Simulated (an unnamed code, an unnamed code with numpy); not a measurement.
## Strain and the band edges of Ta2O5

Wanted: volume and shear deformation potentials of Ta2O5, with elastic constants from the same runs. The cell was relaxed beforehand at this level; its volume lies 2.4 % under that of the starting entry.

Main program and level: unnamed code; DFT PBEsol, scalar-relativistic, plane waves, PAW; PAW set soft_1.

Most raw output is cut from this account.

## Step 1: Set-up

It takes space group I4/mmm (No. 139, tetragonal). Conventional cell: a = 5.241 Å, b = 5.241 Å, c = 9.577 Å, α = 90.00°, β = 90.00°, γ = 90.00°. Nearest to Ta lie 5 O at 1.88 to 1.92 Å. Nearest to O lie 2 Ta at 1.88 Å. O has 2 Ta at 1.92 Å nearest. Farther neighbours and most contacts between anions are not listed.

## Step 2: Tighter thresholds

The runs that follow take small differences, which need a base closer to rest than an ordinary relaxation gives.

The input, input.yaml:

```yaml
crystal:
  lattice:
    - [-2.6205197899, 2.6205197899, 4.788347588]
    - [2.6205197899, -2.6205197899, 4.788347588]
    - [2.6205197899, 2.6205197899, -4.788347588]
  atoms:
    - { symbol: Ta, position: [0.1967549883, 0.1967549883, 0.0] }
    - { symbol: Ta, position: [0.8032450117, 0.8032450117, 0.0] }
    - { symbol: O, position: [0.0, 0.0, 0.0] }
    - { symbol: O, position: [0.5, 0.0, 0.0] }
    - { symbol: O, position: [0.0, 0.5, 0.0] }
    - { symbol: O, position: [0.0, 0.0, 0.5] }
    - { symbol: O, position: [0.5, 0.5, 0.5] }
kpoints:
  mp_grid: { grid: [6, 6, 6] }
hamiltonian:
  xc: pbesol
  pseudopotentials: { kind: paw, paw: { folder: soft_1 }, xc_functional: pbe }
scf:
  occupations: { method: fixed }
output:
  forces: true
  stress: true
  eigenvalues: true
basis:
  ecutwfc: 600.0
relax:
  adjacent_minimum: "off"
  f_tol: 0.001
  max_steps: 60
  cell: { stress_tol: 0.01 }
```

On the command line:

```sh
dft run input.yaml --threads 8 --pin off --max-ram 16384MiB --backend cpu --events-out ev --progress --plain --runs-dir out
```

Run time: 4.9 s. Hardware: 8 threads of Arm Neoverse V1, shared host; peak memory 0.82 GiB; 35 s of CPU time.

Little changed from the start: no atom moved by 0.005 Å and no cell edge by 0.1 %.

This step gave:

```yaml
free_energy: -22425.4530 eV
pressure: -9.52e-4 GPa
energy_per_atom: -3203.6361 eV
volume_per_atom: 18.79 Å³/atom
vbm_k: 0, 0, 0
cbm_k: 0, 0, 0
gap_on_the_ground_state_mesh: 1.649 eV
direct_gap_on_the_ground_state_mesh: 1.649 eV
```

## Step 3: Curvature at the band edges

The curvature is taken from levels at small steps around each extremum, in 13 directions and at two step lengths.

input.yaml, the sections that differ from step 2:

```yaml
scf:
  occupations: { method: gaussian, width: 0.01 }
  n_extra_bands: 13
output:
  eigenvalues: true
  eigenstates:
    kpoints:
      - [0.0, 0.0, 0.0]
      - [-0.003336549, 0.003336549, 0.003336549]
      - [0.003336549, -0.003336549, 0.003336549]
      - [0.006096714, 0.006096714, -0.006096714]
      - [0.0, 0.0, 0.004718593]
      - [-0.004718593, 0.004718593, 0.0]
      - [0.001951731, 0.006670324, -0.001951731]
      - [-0.006670324, -0.001951731, 0.006670324]
      [... 151 more points cut here ...]
checkpoint:
  read: start.run
  write: ck
  compress: false
  write_wavefunctions: false
  write_every: 100000
# crystal, kpoints, hamiltonian, basis: as in step 2
# relax: removed
```

It took 9.4 s on 8 threads; peak memory 1.1 GiB; 72 s of CPU time.

Numbers from this step:

| Item | Value |
| --- | --- |
| free energy | -22425.4534 eV |
| energy per atom | -3203.6362 eV |
| gap | 1.649 eV |
| least direct gap at the extrema | 1.649 eV |

Principal masses from central differences at 0.008 and 0.03 1/Å; none where several bands meet, where no mass tensor could be fitted or where the gap at the point is too small for a parabola. Band extrema:

```
      band  point  k1  k2    k3  valleys in the zone  degeneracy  E - E_VBM (eV)  direct gap there (eV)  m1 (m_e)  m2 (m_e)  m3 (m_e)  DOS mass of one valley (m_e)  conductivity mass (m_e)  non-parabolicity (1/eV)
conduction      Γ   0   0     0                    1           1           1.649                  1.649     0.269     0.269      5.64                         0.742                    0.394                        -
conduction      X   0   0  -0.5                    2           1           2.017                  4.077         -         -         -                             -                        -                        -
   valence      Γ   0   0     0                    1           1               0                  1.649         -         -         -                             -                        -                        -
```

The refined gap is 1.649 eV, within a few meV of the value on the ground-state mesh. Spin–orbit coupling is left out, and with these heavy atoms it can move the edges and change the masses.

## Step 4: Strained cell: uniform, +0.5 %

Uniform scaling of the cell gives the volume potentials and the stiffness against it.

The cell differs from the one that the last finished run ended in (a 6.055 → 6.085 Å, b 6.055 → 6.085 Å, c 6.055 → 6.085 Å).

The input, input.yaml:

```yaml
crystal:
  lattice:
    - [-2.6336223888, 2.6336223888, 4.8122893259]
    - [2.6336223888, -2.6336223888, 4.8122893259]
    - [2.6336223888, 2.6336223888, -4.8122893259]
  atoms:
    - { symbol: Ta, position: [0.1967549883, 0.1967549883, 0.0] }
    - { symbol: Ta, position: [0.8032450117, 0.8032450117, 0.0] }
    - { symbol: O, position: [0.0, 0.0, 0.0] }
    - { symbol: O, position: [0.5, 0.0, 0.0] }
    - { symbol: O, position: [0.0, 0.5, 0.0] }
    - { symbol: O, position: [0.0, 0.0, 0.5] }
    - { symbol: O, position: [0.5, 0.5, 0.5] }
kpoints:
  mp_grid: { grid: [6, 6, 6] }
hamiltonian:
  xc: pbesol
  pseudopotentials: { kind: paw, paw: { folder: soft_1 }, xc_functional: pbe }
scf:
  occupations: { method: gaussian, width: 0.01 }
  n_extra_bands: 8
output:
  forces: true
  stress: true
  eigenvalues: true
  eigenstates:
    kpoints: [[0.0, 0.0, 0.0], [0.5, 0.5, 0.0], [0.0, 0.0, 0.5], [0.0, 0.0, 0.0]]
  write_potential: true
  volumetric_format: npy
basis:
  ecutwfc: 600.0
relax:
  adjacent_minimum: "off"
  f_tol: 0.002
  max_steps: 30
```

It took 6.8 s on 8 threads; peak memory 0.83 GiB; 49 s of CPU time.

No atom moved by 0.005 Å in the relaxation.

From the run's Fermi level; bands 1 to 28 are filled. Levels at the listed points:

```
 k1   k2   k3  band 26 (eV)  band 27 (eV)  band 28 (eV)  band 29 (eV)  band 30 (eV)  band 31 (eV)
  0    0    0        -1.985        -1.985       -0.8133        0.8133         1.119         1.119
0.5  0.5    0        -3.014        -3.009        -2.849         1.164         3.022         3.104
  0    0  0.5        -3.014        -3.009        -2.849         1.164         3.022         3.104
  0    0    0        -1.985        -1.985       -0.8133        0.8133         1.119         1.119
```

The pressure is -2.40 GPa.

## Step 5: Strained cell: uniform, -0.5 %

The opposite sign, so that central differences cancel the even orders.

The cell differs from the one that the last finished run ended in (a 6.085 → 6.025 Å, b 6.085 → 6.025 Å, c 6.085 → 6.025 Å).

input.yaml: that of step 4 with these lines changed.

```diff
@@ -2,5 +2,5 @@
   lattice:
-    - [-2.6336223888, 2.6336223888, 4.8122893259]
-    - [2.6336223888, -2.6336223888, 4.8122893259]
-    - [2.6336223888, 2.6336223888, -4.8122893259]
+    - [-2.607417191, 2.607417191, 4.7644058501]
+    - [2.607417191, -2.607417191, 4.7644058501]
+    - [2.607417191, 2.607417191, -4.7644058501]
   atoms:
```

Run time: 6.4 s. Hardware: 8 threads; peak memory 0.83 GiB; 47 s of CPU time.

No atom moved by 0.005 Å in the relaxation.

From the run's Fermi level; bands 1 to 28 are filled. Levels at the listed points:

```
 k1   k2   k3  band 26 (eV)  band 27 (eV)  band 28 (eV)  band 29 (eV)  band 30 (eV)  band 31 (eV)
  0    0    0        -2.041        -2.041       -0.8357        0.8357         1.179         1.179
0.5  0.5    0        -3.118         -3.03        -2.918          1.22         3.158          3.22
  0    0  0.5        -3.118         -3.03        -2.918          1.22         3.158          3.22
  0    0    0        -2.041        -2.041       -0.8357        0.8357         1.179         1.179
```

The pressure is 2.57 GPa.

## Step 6: Strained cell: along x, +0.5 %

A stretch along x gives the potentials and stresses for that axis.

The cell differs from the one that the last finished run ended in (a 6.025 → 6.061 Å, b 6.025 → 6.061 Å, c 6.025 → 6.061 Å, α 128.7 → 128.5°).

input.yaml: that of step 5 with these lines changed.

```diff
@@ -2,5 +2,5 @@
   lattice:
-    - [-2.607417191, 2.607417191, 4.7644058501]
-    - [2.607417191, -2.607417191, 4.7644058501]
-    - [2.607417191, 2.607417191, -4.7644058501]
+    - [-2.6336223888, 2.6205197899, 4.788347588]
+    - [2.6336223888, -2.6205197899, 4.788347588]
+    - [2.6336223888, 2.6205197899, -4.788347588]
   atoms:
```

It took 9.5 s on 8 threads; peak memory 0.9 GiB; 71 s of CPU time.

Hardly anything moved in the relaxation; the energy changed by under 0.2 meV an atom.

From the run's Fermi level; bands 1 to 28 are filled. Levels at the listed points:

```
 k1   k2   k3  band 26 (eV)  band 27 (eV)  band 28 (eV)  band 29 (eV)  band 30 (eV)  band 31 (eV)
  0    0    0         -2.03        -1.977       -0.8235        0.8235         1.132         1.134
0.5  0.5    0        -3.041        -3.016        -2.868         1.178         3.065         3.131
  0    0  0.5        -3.041        -3.016        -2.868         1.178         3.065         3.131
  0    0    0         -2.03        -1.977       -0.8235        0.8235         1.132         1.134
```

## Step 7: Strained cell: along x, -0.5 %

The cell differs from the one that the last finished run ended in (α 128.5 → 128.9°, γ 75.6 → 75.3°; other edges change by under 0.2 %).

input.yaml: that of step 6 with these lines changed.

```diff
@@ -2,5 +2,5 @@
   lattice:
-    - [-2.6336223888, 2.6205197899, 4.788347588]
-    - [2.6336223888, -2.6205197899, 4.788347588]
-    - [2.6336223888, 2.6205197899, -4.788347588]
+    - [-2.607417191, 2.6205197899, 4.788347588]
+    - [2.607417191, -2.6205197899, 4.788347588]
+    - [2.607417191, 2.6205197899, -4.788347588]
   atoms:
```

Elapsed: 9.8 s, on 8 threads; peak memory 0.89 GiB.

No atom moved by 0.005 Å in the relaxation.

From the run's Fermi level; bands 1 to 28 are filled. Levels at the listed points:

```
 k1   k2   k3  band 26 (eV)  band 27 (eV)  band 28 (eV)  band 29 (eV)  band 30 (eV)  band 31 (eV)
  0    0    0         -2.05        -1.996       -0.8249        0.8249         1.163         1.165
0.5  0.5    0        -3.086         -3.03        -2.901         1.205         3.114         3.193
  0    0  0.5        -3.086         -3.03        -2.901         1.205         3.114         3.193
  0    0    0         -2.05        -1.996       -0.8249        0.8249         1.163         1.165
```

## Step 8: Strained cell: along z, +0.5 %

A stretch along z gives the potentials and stresses for that axis.

The cell differs from the one that the last finished run ended in (a 6.049 → 6.074 Å, b 6.049 → 6.074 Å, c 6.049 → 6.074 Å, β 128.7 → 128.9°).

input.yaml: that of step 7 with these lines changed.

```diff
@@ -2,5 +2,5 @@
   lattice:
-    - [-2.607417191, 2.6205197899, 4.788347588]
-    - [2.607417191, -2.6205197899, 4.788347588]
-    - [2.607417191, 2.6205197899, -4.788347588]
+    - [-2.6205197899, 2.6205197899, 4.8122893259]
+    - [2.6205197899, -2.6205197899, 4.8122893259]
+    - [2.6205197899, 2.6205197899, -4.8122893259]
   atoms:
```

Elapsed: 6.8 s, on 8 threads; peak memory 0.83 GiB.

From the run's Fermi level; bands 1 to 28 are filled. Levels at the listed points:

```
 k1   k2   k3  band 26 (eV)  band 27 (eV)  band 28 (eV)  band 29 (eV)  band 30 (eV)  band 31 (eV)
  0    0    0        -2.004        -2.004       -0.8149        0.8149          1.15          1.15
0.5  0.5    0        -3.054        -3.028        -2.884         1.191          3.07         3.165
  0    0  0.5        -3.054        -3.028        -2.884         1.191          3.07         3.165
  0    0    0        -2.004        -2.004       -0.8149        0.8149          1.15          1.15
```

## Step 9: Strained cell: along z, -0.5 %

The cell differs from the one that the last finished run ended in (a 6.074 → 6.036 Å, b 6.074 → 6.036 Å, c 6.074 → 6.036 Å, α 128.9 → 128.5°, β 128.9 → 128.5°, γ 75.2 → 75.8°).

input.yaml: that of step 8 with these lines changed.

```diff
@@ -2,5 +2,5 @@
   lattice:
-    - [-2.6205197899, 2.6205197899, 4.8122893259]
-    - [2.6205197899, -2.6205197899, 4.8122893259]
-    - [2.6205197899, 2.6205197899, -4.8122893259]
+    - [-2.6205197899, 2.6205197899, 4.7644058501]
+    - [2.6205197899, -2.6205197899, 4.7644058501]
+    - [2.6205197899, 2.6205197899, -4.7644058501]
   atoms:
```

It took 8.2 s on 8 threads; peak memory 0.83 GiB.

From the run's Fermi level; bands 1 to 28 are filled. Levels at the listed points:

```
 k1   k2   k3  band 26 (eV)  band 27 (eV)  band 28 (eV)  band 29 (eV)  band 30 (eV)  band 31 (eV)
  0    0    0        -2.022        -2.022       -0.8344        0.8344         1.147         1.147
0.5  0.5    0        -3.073        -3.018        -2.885         1.193         3.109         3.158
  0    0  0.5        -3.073        -3.018        -2.885         1.193         3.109         3.158
  0    0    0        -2.022        -2.022       -0.8344        0.8344         1.147         1.147
```

## Step 10: Deformation potentials

Levels of different cells share no zero. Differences between bands need none; single edges are taken against the potential at the nuclei and a deep semicore band.

This step: DFT PBEsol, scalar-relativistic, plane waves, PAW; PAW set soft_1 (unnamed code with numpy post-processing).

Numbers from this step:

```
modulus for uniform scaling (Voigt)     : 165.5 GPa
conduction volume potential             : 3.466 eV, from the deepest semicore band
valence volume potential                : 4.955 eV, from the deepest semicore band
longitudinal constants                  : 284.2, 284.2, 166.6 GPa, along x, y and z of the run's Cartesian frame, ions relaxed
effective acoustic potentials           : 3.3, 5.13 eV, electrons and holes, as the scattering model takes them: the volume part, with a shear part where a uniaxial potential or b and d were obtained; below cubic symmetry the r.m.s. over the strain directions that were run, each counted once
bulk modulus                            : 150 GPa
volume deformation potential of the gap : -1.489 eV, dE_gap/dlnV
pressure coefficient of the gap         : 17.8 meV/GPa
```

Central differences at +-0.005; hydro per unit volume strain; mean over a degenerate set; potential at the nuclei: smooth potential under a Gaussian of 0.2 Å, mean over atoms; neither reference gives absolute potentials. Deformation, by row:

```
strain        band  point  kx (Å⁻¹)  ky (Å⁻¹)  kz (Å⁻¹)  dE/d(strain), from the electrostatic potential at the nuclei (eV)  the same from the deepest semicore band (eV)  lowest branch less the mean (eV)  highest branch less the mean (eV)
 hydro  conduction      Γ         0         0         0                                                              0.003                                         3.466                                 -                                  -
 hydro  conduction      X     0.599    -0.599         0                                                             -1.108                                         2.354                                 -                                  -
 hydro     valence      Γ         0         0         0                                                              1.492                                         4.955                                 -                                  -
    xx  conduction      Γ         0         0         0                                                              0.541                                         4.362                                 -                                  -
    xx  conduction      X     0.599    -0.599         0                                                             -1.998                                         1.822                                 -                                  -
    xx     valence      Γ         0         0         0                                                              0.834                                         4.654                                 -                                  -
    zz  conduction      Γ         0         0         0                                                             -1.085                                         1.675                                 -                                  -
    zz  conduction      X     0.599    -0.599         0                                                              0.665                                         3.425                                 -                                  -
    zz     valence      Γ         0         0         0                                                              2.808                                         5.569                                 -                                  -
```

One per cent more volume, by uniform scaling, moves the gap of 1.65 eV by -15 meV.

## Step 11: What came out

```
modulus for uniform scaling (Voigt)     : 165.5 GPa
conduction volume potential             : 3.466 eV, from the deepest semicore band
valence volume potential                : 4.955 eV, from the deepest semicore band
longitudinal constants                  : 284.2, 284.2, 166.6 GPa, along x, y and z of the run's Cartesian frame, ions relaxed
effective acoustic potentials           : 3.3, 5.13 eV, electrons and holes, as the scattering model takes them: the volume part, with a shear part where a uniaxial potential or b and d were obtained; below cubic symmetry the r.m.s. over the strain directions that were run, each counted once
bulk modulus                            : 150 GPa
volume deformation potential of the gap : -1.489 eV, dE_gap/dlnV
pressure coefficient of the gap         : 17.8 meV/GPa
```

In words: The gap changes by -1.49 eV per unit of uniform volume strain, and by 18 meV per GPa of hydrostatic pressure. Uniform shrinking of the cell opens the gap. Pressure strains the axes unevenly, so the pressure coefficient follows from the strain along each axis and is not the volume potential over the bulk modulus. Differences between bands need no reference. Shifts of a single edge depend on the reference, and neither one used here is absolute. Spin–orbit coupling is left out, which can shift and split bands of the heavier elements. A zone-centre mode is imaginary: this structure is unstable and would distort. The PAW files were made for PBE, whichever functional acts on the valence electrons. Below cubic symmetry pressure strains the axes unequally, so the pressure coefficient is built from the potentials along the axes and differs from −a/B.

[Launcher and loader lines and one remark on files are left out of these logs.]

[Logs are printed without paths, hosts, clocks, repeated set-up lines and the standing remarks that a program may print on its own settings, such as how far it seeks lower states.]

[Hosts, paths, dates, database ids (printed as entryN), source tags and the programs' standing remarks are cut or masked in the printed files.]
